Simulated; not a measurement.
# Collinear magnetic orders of CaNi5H

Wanted: the moments of CaNi5H and the energy of each order that was tried.

Method: PBEsol; plane-wave spin-polarised DFT, collinear, default PAW files, self-consistent single point.

## Step 1: The structure

The structure is monoclinic, space group Cm (No. 8). The conventional cell has a = 8.571 Å, b = 5.041 Å, c = 3.975 Å, α = 90.00°, β = 91.08°, γ = 90.00°. Nearest to Ca lie 1 H at 2.22 Å. Ni has 1 H at 1.64 Å and 2 Ni at 2.39 to 2.44 Å nearest. Ni has 6 Ni at 2.41 to 2.49 Å nearest. Nearest to Ni lie 8 Ni at 2.39 to 2.50 Å. Nearest to Ni lie 1 H at 1.61 Å and 7 Ni at 2.42 to 2.50 Å. Nearest to H lie 3 Ni at 1.61 to 1.64 Å and 1 Ca at 2.22 Å. Farther neighbours are not listed.

## Step 2: Run 1 (ferro +++++)

A self-consistent run from these starting moments shows which magnetic state they lead to.

All moments start parallel, the simplest order.

Input file input.yaml:

```yaml
crystal:
  lattice:
    - [4.285747, -2.520584, 0.0]
    - [4.285747, 2.520584, 0.0]
    - [-0.074637, 0.0, 3.973997]
  atoms:
    - { symbol: Ca, position: [0.996049, 0.996049, 0.020191] }
    - { symbol: Ni, position: [0.34019, 0.34019, 0.988446], spin: 1.0 }
    - { symbol: Ni, position: [0.661921, 0.661921, 0.990241], spin: 1.0 }
    - { symbol: Ni, position: [0.500292, 0.500292, 0.487486], spin: 1.0 }
    - { symbol: Ni, position: [0.991821, 0.511015, 0.482793], spin: 1.0 }
    - { symbol: Ni, position: [0.511015, 0.991821, 0.482793], spin: 1.0 }
    - { symbol: H, position: [0.202886, 0.202886, 0.694145] }
magnetization:
  spin_polarized: true
kpoints:
  mp_grid: { grid: [10, 10, 10] }
hamiltonian:
  xc: pbesol
scf:
  occupations: { method: fermi_dirac, width: 0.1 }
  lower_state_search: "off"
checkpoint:
  write: ground.run
  compress: false
  write_wavefunctions: false
  write_every: 100000
output:
  write_density: true
  write_potential: true
  elf: true
  volumetric_format: npy
```

Started as:

```console
$ dft run input.yaml --threads 4 --pin off --max-ram 8192MiB --backend cpu --events-out ev --progress --plain --runs-dir out
```

Numbers of over 12 decimals in the logs are rounded to 6 here.

Output:

```text
Engine: dft, aarch64-unknown-linux-gnu
Pseudopotentials: kind: paw
Pseudopotential: Ca, paw, valence charge 10, recommended cutoff 420 eV (normal), Ca.paw
Pseudopotential: Ni, paw, valence charge 18, recommended cutoff 420 eV (normal), Ni.paw
Pseudopotential: H, paw, valence charge 1, recommended cutoff 420 eV (normal), H.paw
Functional definition: PBEsol
  exchange = pbesol_x
  correlation = pbesol_c
Crystal: 7 atoms, lattice volume = 85.859 Å³
Basis set: ecut = 420 eV, 1685 PW (Γ)
Bands: 64, of which v1, the nominal top of the filled ones, is band 51 counted from 1 (50 counted from 0)
Symmetry: 2 space group operations
Space group: Cm (ITA 8), of the structure as read, at distance tolerance 4.4e-5 Å
Magnetic group: BNS 8.32 (UNI 39), of the structure as read, at distance tolerance 4.4e-5 Å
k-points: 282 of 1000 (time reversal used)
Non-local potential: Ca, projectors of the file, l = 0: 3, l = 1: 2, l = 2: 2
Non-local potential: Ni, projectors of the file, l = 0: 3, l = 1: 2, l = 2: 3, l = 3: 1
Non-local potential: H, projectors of the file, l = 0: 2, l = 1: 1
PAW form: soft (Blöchl's): semilocal exchange-correlation on the pseudo side does not see the compensation charge
PAW frozen core: Ca, regenerated for the run's functional, and the local potential with it (the file was generated under x = pbe(κ = 0.804, μ = 0.219515), c = pbe(β = 0.066725))
PAW frozen core: Ni, regenerated for the run's functional, and the local potential with it (the file was generated under x = pbe(κ = 0.804, μ = 0.219515), c = pbe(β = 0.066725))
PAW one-centre angular grid: Ca, 110 points (default); XC on 64 Gauss nodes
PAW one-centre angular grid: Ni, 590 points (default); XC on 64 Gauss nodes
PAW one-centre angular grid: H, 110 points (default); XC on 64 Gauss nodes
Initial density: superposition of atomic densities (chi_scale 0.1, normalization cell, long waves kept (reshape's long-wave potential 0.04 eV rms))
Starting moments: Σ|m| = 5 μB on 5 of 7 sites
Initial wavefunctions: pseudopotential atomic-orbital guess
Functional: x = pbesol(κ = 0.804, μ = 0.123457), c = pbesol(β = 0.046)
SCF iter   1: F=—  HF=-30835.312891 eV  |F-HF|=—  |Δ(HF+E_count)|=         —  Δρ=6.31e-2 (↑6.31e-2 ↓4.67e-2)  dr2=4.42e0  dr2_m=9.77e-1  M=2.810 μB ∫|m|=3.284 μB  β_m=0.30  ethr=3.10e-3  ⟨swp⟩=7.5  Hψ=153223  notcnv=0  defer=456
preconditioner: auto → Kerker (q_TF=auto, 2.803 Å⁻¹)  [metal: Δε(μ)=0.000 eV  Ē_g=8.615 eV  σ=0.100 eV  W_gap=0.00  n_scr=26 (ndim 8)  ℏωp=30.8 eV  f_vac=0.000  D(μ)=6.81/eV (n_scr^D=70)]
spin=Collinear: Kerker preconditioning applied to the charge; magnetization (m = ρ↑ − ρ↓) channel mixes plain (no charge-response kernel on spin).
SCF iter   2: F=—  HF=-30835.091336 eV  |F-HF|=—  |Δ(HF+E_count)|=   2.22e-1  Δρ=7.21e-2 (↑3.35e-2 ↓7.21e-2)  dr2=4.68e0  dr2_m=1.03e0  M=2.470 μB ∫|m|=2.921 μB  β_m=0.30  ethr=3.10e-3  ⟨swp⟩=2.0  Hψ=60109  notcnv=0  defer=1772
SCF iter   3: F=—  HF=-30835.024400 eV  |F-HF|=—  |Δ(HF+E_count)|=   6.69e-2  Δρ=4.93e-2 (↑2.53e-2 ↓4.93e-2)  dr2=2.08e0  dr2_m=6.38e-1  M=2.289 μB ∫|m|=2.786 μB  β_m=0.30  ethr=3.10e-3  ⟨swp⟩=2.2  Hψ=46588  notcnv=0  defer=1772
SCF iter   4: F=—  HF=-30834.984953 eV  |F-HF|=—  |Δ(HF+E_count)|=   3.94e-2  Δρ=2.74e-2 (↑1.95e-2 ↓2.74e-2)  dr2=3.93e-1  dr2_m=3.36e-1  M=2.201 μB ∫|m|=2.691 μB  β_m=0.30  ethr=2.06e-3  ⟨swp⟩=2.0  Hψ=46006  notcnv=0  defer=2002
SCF iter   5: F=—  HF=-30835.017632 eV  |F-HF|=—  |Δ(HF+E_count)|=   3.27e-2  Δρ=2.72e-2 (↑1.66e-2 ↓2.72e-2)  dr2=6.00e-1  dr2_m=2.49e-1  M=2.093 μB ∫|m|=2.580 μB  β_m=0.30  ethr=3.89e-4  ⟨swp⟩=2.0  Hψ=39132  notcnv=0  defer=2010
SCF iter   6: F=—  HF=-30835.000957 eV  |F-HF|=—  |Δ(HF+E_count)|=   1.67e-2  Δρ=1.88e-2 (↑1.35e-2 ↓1.88e-2)  dr2=1.49e-1  dr2_m=1.72e-1  M=2.016 μB ∫|m|=2.489 μB  β_m=0.30  ethr=3.89e-4  ⟨swp⟩=2.0  Hψ=56922  notcnv=0  defer=2010
SCF iter   7: F=—  HF=-30834.999819 eV  |F-HF|=—  |Δ(HF+E_count)|=   1.14e-3  Δρ=1.57e-2 (↑1.26e-2 ↓1.57e-2)  dr2=1.68e-1  dr2_m=1.18e-1  M=1.935 μB ∫|m|=2.403 μB  β_m=0.30  ethr=1.48e-4  ⟨swp⟩=2.1  Hψ=44528  notcnv=0  defer=2033
SCF iter   8: F=—  HF=-30835.000310 eV  |F-HF|=—  |Δ(HF+E_count)|=   4.90e-4  Δρ=1.18e-2 (↑1.15e-2 ↓1.18e-2)  dr2=9.67e-2  dr2_m=7.97e-2  M=1.887 μB ∫|m|=2.350 μB  β_m=0.30  ethr=1.48e-4  ⟨swp⟩=2.0  Hψ=39350  notcnv=0  defer=2036
SCF iter   9: F=—  HF=-30835.002230 eV  |F-HF|=—  |Δ(HF+E_count)|=   1.92e-3  Δρ=1.07e-2 (↑1.07e-2 ↓6.01e-3)  dr2=1.71e-2  dr2_m=5.26e-2  M=1.850 μB ∫|m|=2.303 μB  β_m=0.30  ethr=9.57e-5  ⟨swp⟩=1.0  Hψ=34919  notcnv=0  defer=2036
Mixer restart at iter 9: flushing history
spin-set hold released at iteration 9 (site moments contracting): the magnetisation degrees of freedom join the quasi-Newton model from the next iteration; the mixer history was flushed
[...]
SCF iter  25: F=—  HF=-30835.017206 eV  |F-HF|=—  |Δ(HF+E_count)|=   1.05e-6  Δρ=1.29e-4 (↑7.35e-5 ↓1.29e-4)  dr2=2.86e-5  dr2_m=7.07e-7  M=1.290 μB ∫|m|=1.567 μB  β_m=0.38  ethr=5.18e-9  ⟨swp⟩=2.0  Hψ=50289  notcnv=0  defer=2047  recentre
SCF iter  26: F=—  HF=-30835.017204 eV  |F-HF|=—  |Δ(HF+E_count)|=   1.28e-6  Δρ=2.56e-5 (↑1.06e-5 ↓2.56e-5)  dr2=8.51e-7  dr2_m=6.44e-8  M=1.289 μB ∫|m|=1.567 μB  β_m=0.69  ethr=5.18e-9  ⟨swp⟩=2.0  Hψ=45025  notcnv=0  defer=2047
SCF iter  27: F=—  HF=-30835.017204 eV  |F-HF|=—  |Δ(HF+E_count)|=   2.42e-8  Δρ=1.22e-5 (↑5.11e-6 ↓1.22e-5)  dr2=1.90e-7  dr2_m=1.72e-8  M=1.290 μB ∫|m|=1.567 μB  β_m=0.84  ethr=8.43e-10  ⟨swp⟩=1.0  Hψ=34032  notcnv=0  defer=2047
iter 28 met the thresholds in force, and the SCF goes on: an eigenvalue changes by 1.16 meV, over its tolerance of 0.50 meV (output.eigenvalues, Limitations)
SCF iter  28: F=-30835.017204 eV  HF=-30835.017204 eV  |F-HF|=5.24e-8  |Δ(HF+E_count)|=   4.33e-9  Δρ=5.23e-6 (↑3.62e-6 ↓5.23e-6)  dr2=5.27e-8  dr2_m=1.05e-9  M=1.290 μB ∫|m|=1.567 μB  β_m=0.77  ethr=9.90e-11  ⟨swp⟩=7.8  Hψ=104383  notcnv=0
iter 29 met the thresholds in force, and the SCF goes on: an eigenvalue changes by 0.52 meV, over its tolerance of 0.50 meV (output.eigenvalues, Limitations)
SCF iter  29: F=-30835.017204 eV  HF=-30835.017204 eV  |F-HF|=8.48e-9  |Δ(HF+E_count)|=   2.29e-9  Δρ=2.53e-6 (↑1.10e-6 ↓2.53e-6)  dr2=9.10e-9  dr2_m=5.86e-10  M=1.290 μB ∫|m|=1.567 μB  β_m=1.00  ethr=5.22e-11  ⟨swp⟩=1.0  Hψ=72385  notcnv=0
Mixer restart at iter 29: flushing history
SCF iter  30: F=-30835.017200 eV  HF=-30835.017204 eV  |F-HF|=4.82e-6  |Δ(HF+E_count)|=   1.94e-7  Δρ=5.24e-5 (↑2.75e-5 ↓5.24e-5)  dr2=5.02e-6  dr2_m=1.26e-7  M=1.290 μB ∫|m|=1.567 μB  β_m=1.00  ethr=9.01e-12  ⟨swp⟩=2.8  Hψ=64074  notcnv=0  κ⁻¹=1.0e0(r=1)
SCF iter  31: F=-30835.017204 eV  HF=-30835.017204 eV  |F-HF|=2.54e-8  |Δ(HF+E_count)|=   1.93e-7  Δρ=3.77e-6 (↑2.08e-6 ↓3.77e-6)  dr2=2.64e-8  dr2_m=6.08e-10  M=1.290 μB ∫|m|=1.567 μB  ethr=9.01e-12  ⟨swp⟩=1.0  Hψ=102167  notcnv=0
SCF 1 converged in 31 iterations: F = -30835.017204 eV  dr2 = 2.64e-8
  greatest PAW one-centre occupation: 1.001 electrons in one spin orbital (limit 2), on the Ni atom at site 2 (counted from 0), in its partial waves of l = 1
SCF converged after 31 iterations
an eigenvalue changed by more than its tolerance at an iteration that met the thresholds in force, so the SCF went on 2 times, its first undamped step at iteration 29: the last check found none over its tolerance
Magnetization: 1.2896 μB (51.1448 up, 49.8552 down)
Absolute magnetization: 1.5681 μB (∫|ρ↑−ρ↓|, with the PAW one-centre terms)
Spin contamination: 0.0221 ħ² per cell (⟨S²⟩ above its minimum at these occupations)
Per-site moments (μB) at R_I (Å): [(-0.00992166, 0.913938), (0.197277, 0.678023), (0.333468, 0.994165), (0.351515, 0.986161), (0.240629, 0.665711), (0.240629, 0.665711), (-0.00330856, 0.665711)]
Free energy (F): -30835.017204 eV
Harris-Foulkes:  -30835.017204 eV  (|F-HF|=2.54e-8)
Internal energy: -30834.757496 eV  (E = F + TS)
E sigma→0 (E₀):  -30834.887350 eV
Entropy (-TS):   -0.259708 eV (-37.101 meV/atom)
Fermi energy:    13.583157 eV
--- Per-component energies (eV) ---
  E_band       = -1860.600561
  E_kinetic    = 1709.192405
  E_local      = -21898.978855  (includes V_loc(G=0)·N_el)
  E_nonlocal   = 3254.292406
  E_hartree    = 9247.979053
  E_xc         = -566.139247
  E_vxc        = -727.285702  (∫ρ·V_xc dr)
  E_paw        = -8817.687868  (= ΣΔE_a)
  E_vpaw       = -2693.783888  (= ΣTr[D̂ρ^β])
  E_aug_tail   = 0.001273  (compensation charges beyond the density's cutoff)
  E_ewald      = -13764.521900
  E_core_change = 1.105239  (= ΣΔE_core)
  E_smearing   = -0.259708  (= −TS)
  E_closure    = -0.000000  (closes the sum)
  Σ components = -30835.017204   (vs F -30835.017204, Δ=0.00e0)
--- Band table (eV; the first three rows and the last of 564) ---
  k-point 0 ↑: bands = [... 47 lower, 13.4269, 13.5130, 13.5209, 13.6543, 14.8550, 15.3731, 15.3962, 15.8263, ... 9 higher]
  k-point 1 ↑: bands = [... 47 lower, 13.3159, 13.3669, 13.4610, 13.6363, 14.6220, 15.2179, 15.3626, 15.7267, ... 9 higher]
  k-point 2 ↑: bands = [... 47 lower, 13.0455, 13.0960, 13.2571, 13.4499, 14.2897, 15.0256, 15.2581, 15.5718, ... 9 higher]
  k-point 281 ↓: bands = [... 47 lower, 13.2238, 13.2748, 13.3373, 13.7396, 13.7470, 14.1461, 15.1777, 15.7408, ... 9 higher]
```

Elapsed: 4.7 min, on 4 threads of Arm Neoverse V1, shared host; peak memory 2 GiB; 19 min of CPU time.

Site moment by atom:

```csv
atom,site moment (μB)
Ca1,-0.010
Ni2,0.197
Ni3,0.333
Ni4,0.352
Ni5,0.241
Ni6,0.241
H7,-0.003
```

The run ends ferromagnetic, with moments up to 0.352 μB.

Spin density in the ac plane of the conventional cell at fractional y = 0.000, with atoms of Ca and Ni and H within 0.2 Å of it.

Values in units of 1e-1 e/Å³, 6 rows by 16 columns, each cell a mean:
```
 0.0  0.0  0.0  0.0  0.4  2.8  0.9  0.0  0.0  0.4  3.9  1.8  0.1  0.0  0.0  0.0
 0.0  0.0  0.0 -0.1  0.0  0.0  0.0  0.1  0.1  0.0  0.0  0.0  0.0  0.0  0.0  0.0
 0.0  0.0  0.0  0.0  0.0  0.0  0.1  3.0  5.0  0.3  0.0  0.0  0.0  0.0  0.0  0.0
 0.0  0.0  0.0  0.0  0.0  0.0  0.1  2.4  4.1  0.2  0.0  0.0  0.0  0.0  0.0  0.0
 0.0  0.0  0.0  0.0  0.0  0.0  0.0  0.0  0.0  0.0  0.0  0.0  0.0  0.0  0.0  0.0
 0.0  0.0  0.0  0.0  0.5  3.6  0.8  0.0  0.0  0.5  5.2  2.2  0.1  0.0  0.0  0.0
```
Columns run along a (8.6 Å), rows up along c (4.0 Å), edges of the conventional cell, whose origin can differ from the input's. Atoms in or near the plane, at fractional coordinates: Ca at (0.00, 0.02), Ni at (0.34, 0.99), Ni at (0.66, 0.99), Ni at (0.50, 0.49), H at (0.20, 0.69).

Valence density in the ac plane of the conventional cell at fractional y = 0.000, with atoms of Ca and Ni and H within 0.2 Å of it. It is the smooth field of the valence electrons, not physical close to the nuclei.

Ten steps, logarithmic in the rise over the least value, from '0' (0 e/Å³) to '9' (46 e/Å³), each cell a mean:
```
541001379730015896100135
320011245310012453100013
000022111111111111000000
000122110113421100000000
000011100137852101000000
000001000149972101100000
000000000136751101100000
000000000112321111000000
320000112111111221000012
541000256420013564100135
542001489731015996200145
```
Columns run along a (8.6 Å), rows up along c (4.0 Å), edges of the conventional cell, whose origin can differ from the input's. Atoms in or near the plane, at fractional coordinates: Ca at (0.00, 0.02), Ni at (0.34, 0.99), Ni at (0.66, 0.99), Ni at (0.50, 0.49), H at (0.20, 0.69).

ELF in the ac plane of the conventional cell at fractional y = 0.000, with atoms of Ca and Ni and H within 0.2 Å of it. It is the smooth field of the valence electrons, not physical close to the nuclei.

Values, 6 rows by 16 columns, each cell a mean:
```
0.81 0.46 0.24 0.37 0.27 0.44 0.30 0.22 0.25 0.24 0.42 0.33 0.20 0.14 0.38 0.80
0.20 0.17 0.74 0.92 0.48 0.22 0.22 0.22 0.22 0.22 0.24 0.25 0.30 0.26 0.11 0.18
0.06 0.22 0.58 0.66 0.41 0.27 0.20 0.38 0.45 0.24 0.30 0.31 0.29 0.30 0.25 0.11
0.05 0.11 0.24 0.28 0.28 0.30 0.22 0.36 0.41 0.23 0.30 0.32 0.32 0.32 0.21 0.07
0.57 0.24 0.15 0.27 0.23 0.22 0.23 0.23 0.23 0.23 0.23 0.24 0.32 0.25 0.17 0.51
0.82 0.64 0.13 0.20 0.28 0.48 0.32 0.21 0.25 0.25 0.47 0.37 0.21 0.14 0.50 0.83
```
Columns run along a (8.6 Å), rows up along c (4.0 Å), edges of the conventional cell, whose origin can differ from the input's. Atoms in or near the plane, at fractional coordinates: Ca at (0.00, 0.02), Ni at (0.34, 0.99), Ni at (0.66, 0.99), Ni at (0.50, 0.49), H at (0.20, 0.69).

## Step 3: Order 2, typed as ferri ++−−−

Opposed moments come next; the k mesh has the same density, so that energies compare.

input.yaml, the sections that differ from step 2:

```yaml
crystal:
  lattice:
    - [4.285747, -2.520584, 0.0]
    - [4.285747, 2.520584, 0.0]
    - [-0.074637, 0.0, 3.973997]
  atoms:
    - { symbol: Ca, position: [0.996049, 0.996049, 0.020191] }
    - { symbol: Ni, position: [0.34019, 0.34019, 0.988446], spin: 1.0 }
    - { symbol: Ni, position: [0.661921, 0.661921, 0.990241], spin: 1.0 }
    - { symbol: Ni, position: [0.500292, 0.500292, 0.487486], spin: -1.0 }
    - { symbol: Ni, position: [0.991821, 0.511015, 0.482793], spin: -1.0 }
    - { symbol: Ni, position: [0.511015, 0.991821, 0.482793], spin: -1.0 }
    - { symbol: H, position: [0.202886, 0.202886, 0.694145] }
# magnetization, kpoints, hamiltonian, scf, checkpoint: as in step 2
# output: removed
```

Output:

```text
[...]
Crystal: 7 atoms, lattice volume = 85.859 Å³
Basis set: ecut = 420 eV, 1685 PW (Γ)
Bands: 64, of which v1, the nominal top of the filled ones, is band 51 counted from 1 (50 counted from 0)
Symmetry: 2 space group operations
[...]
k-points: 282 of 1000 (time reversal used)
[...]
Starting moments: Σ|m| = 5 μB on 5 of 7 sites
[...]
SCF iter   1: F=—  HF=-30835.117030 eV  |F-HF|=—  |Δ(HF+E_count)|=         —  Δρ=8.13e-2 (↑5.37e-2 ↓8.13e-2)  dr2=4.92e0  dr2_m=2.15e0  M=-1.246 μB ∫|m|=2.558 μB  β_m=0.30  ethr=3.10e-3  ⟨swp⟩=6.7  Hψ=148821  notcnv=0  defer=697
[...]
SCF iter  32: F=-30835.017204 eV  HF=-30835.017204 eV  |F-HF|=5.80e-9  |Δ(HF+E_count)|=   5.77e-8  Δρ=2.02e-6 (↑2.02e-6 ↓9.40e-7)  dr2=5.94e-9  dr2_m=3.85e-10  M=-1.290 μB ∫|m|=1.567 μB  ethr=9.90e-11  ⟨swp⟩=2.0  Hψ=85089  notcnv=0
SCF 1 converged in 32 iterations: F = -30835.017204 eV  dr2 = 5.94e-9
[...]
SCF converged after 32 iterations
Magnetization: -1.2896 μB (49.8552 up, 51.1448 down)
Absolute magnetization: 1.5681 μB (∫|ρ↑−ρ↓|, with the PAW one-centre terms)
[...]
Per-site moments (μB) at R_I (Å): [(0.00992171, 0.913938), (-0.197280, 0.678023), (-0.333468, 0.994165), (-0.351516, 0.986161), (-0.240631, 0.665711), (-0.240631, 0.665711), (0.00330851, 0.665711)]
Free energy (F): -30835.017204 eV
[...]
Internal energy: -30834.757496 eV  (E = F + TS)
E sigma→0 (E₀):  -30834.887350 eV
Entropy (-TS):   -0.259708 eV (-37.101 meV/atom)
Fermi energy:    13.583157 eV
[...]
```

The job ended after 4.1 min (4 threads; peak memory 2 GiB; 16 min of CPU time).

Site moment by atom:

```
atom  site moment (μB)
 Ca1             0.010
 Ni2            -0.197
 Ni3            -0.333
 Ni4            -0.352
 Ni5            -0.241
 Ni6            -0.241
  H7             0.003
```

The run ends ferromagnetic, with moments up to 0.352 μB; some typed moments turned over.

## Step 4: Start 3: antiferro q=(0,0,1/2) +−+−+−+−+−

Wavevectors q are in fractions of the reciprocal vectors of the first cell as typed.

This order needs a doubled cell of 14 atoms.

Input file input.yaml:

```yaml
crystal:
  lattice:
    - [4.285747, -2.520584, 0.0]
    - [4.285747, 2.520584, 0.0]
    - [-0.149274, 0.0, 7.947994]
  atoms:
    - { symbol: Ca, position: [0.996049, 0.996049, 0.0100955] }
    - { symbol: Ca, position: [0.996049, 0.996049, 0.5100955] }
    - { symbol: Ni, position: [0.34019, 0.34019, 0.494223], spin: 1.0 }
    - { symbol: Ni, position: [0.34019, 0.34019, 0.994223], spin: -1.0 }
    - { symbol: Ni, position: [0.661921, 0.661921, 0.4951205], spin: 1.0 }
    - { symbol: Ni, position: [0.661921, 0.661921, 0.9951205], spin: -1.0 }
    - { symbol: Ni, position: [0.500292, 0.500292, 0.243743], spin: 1.0 }
    - { symbol: Ni, position: [0.500292, 0.500292, 0.743743], spin: -1.0 }
    - { symbol: Ni, position: [0.991821, 0.511015, 0.2413965], spin: 1.0 }
    - { symbol: Ni, position: [0.991821, 0.511015, 0.7413965], spin: -1.0 }
    - { symbol: Ni, position: [0.511015, 0.991821, 0.2413965], spin: 1.0 }
    - { symbol: Ni, position: [0.511015, 0.991821, 0.7413965], spin: -1.0 }
    - { symbol: H, position: [0.202886, 0.202886, 0.3470725] }
    - { symbol: H, position: [0.202886, 0.202886, 0.8470725] }
magnetization:
  spin_polarized: true
kpoints:
  mp_grid: { grid: [10, 10, 5] }
hamiltonian:
  xc: pbesol
scf:
  occupations: { method: fermi_dirac, width: 0.1 }
  lower_state_search: "off"
checkpoint:
  write: ground.run
  compress: false
  write_wavefunctions: false
  write_every: 100000
```

Output:

```text
[...]
Crystal: 14 atoms, lattice volume = 171.718 Å³
Basis set: ecut = 420 eV, 3379 PW (Γ)
Bands: 128, of which v1, the nominal top of the filled ones, is band 101 counted from 1 (100 counted from 0)
Symmetry: 2 space group operations
[...]
k-points: 141 of 500 (time reversal used)
[...]
Starting moments: Σ|m| = 10 μB on 10 of 14 sites
[...]
Free energy (F): -61670.022556 eV
[...]
Internal energy: -61669.445447 eV  (E = F + TS)
E sigma→0 (E₀):  -61669.734001 eV
Entropy (-TS):   -0.577110 eV (-41.222 meV/atom)
Fermi energy:    13.564855 eV
[...]
[key lines of the parts left out:]
SCF converged after 37 iterations
Magnetization: 0.0000 μB (101.0000 up, 101.0000 down)
```

It took 5.7 min on 4 threads; peak memory 3.2 GiB.

The site moment vanishes on all atoms.

The run ends non-magnetic by the rule used here (no moment over 0.15 μB; the largest is 0.000), 0.847 meV an atom above the first run in free energy.

(Part 1 of 2 ends here.)

[Logs and program files are shortened in this print: banners, set-up blocks, solver, clock and traceback lines can be left out without a mark of their own.]

[Logs are printed without paths, hosts, clocks, repeated set-up lines and the standing remarks that a program may print on its own settings, such as how far it seeks lower states.]

[Hosts, paths, dates, database ids (printed as entryN), source tags and the programs' standing remarks are cut or masked in the printed files.]

[Where a cell is said to come from a database of computed structures, the database is the Materials Project.]
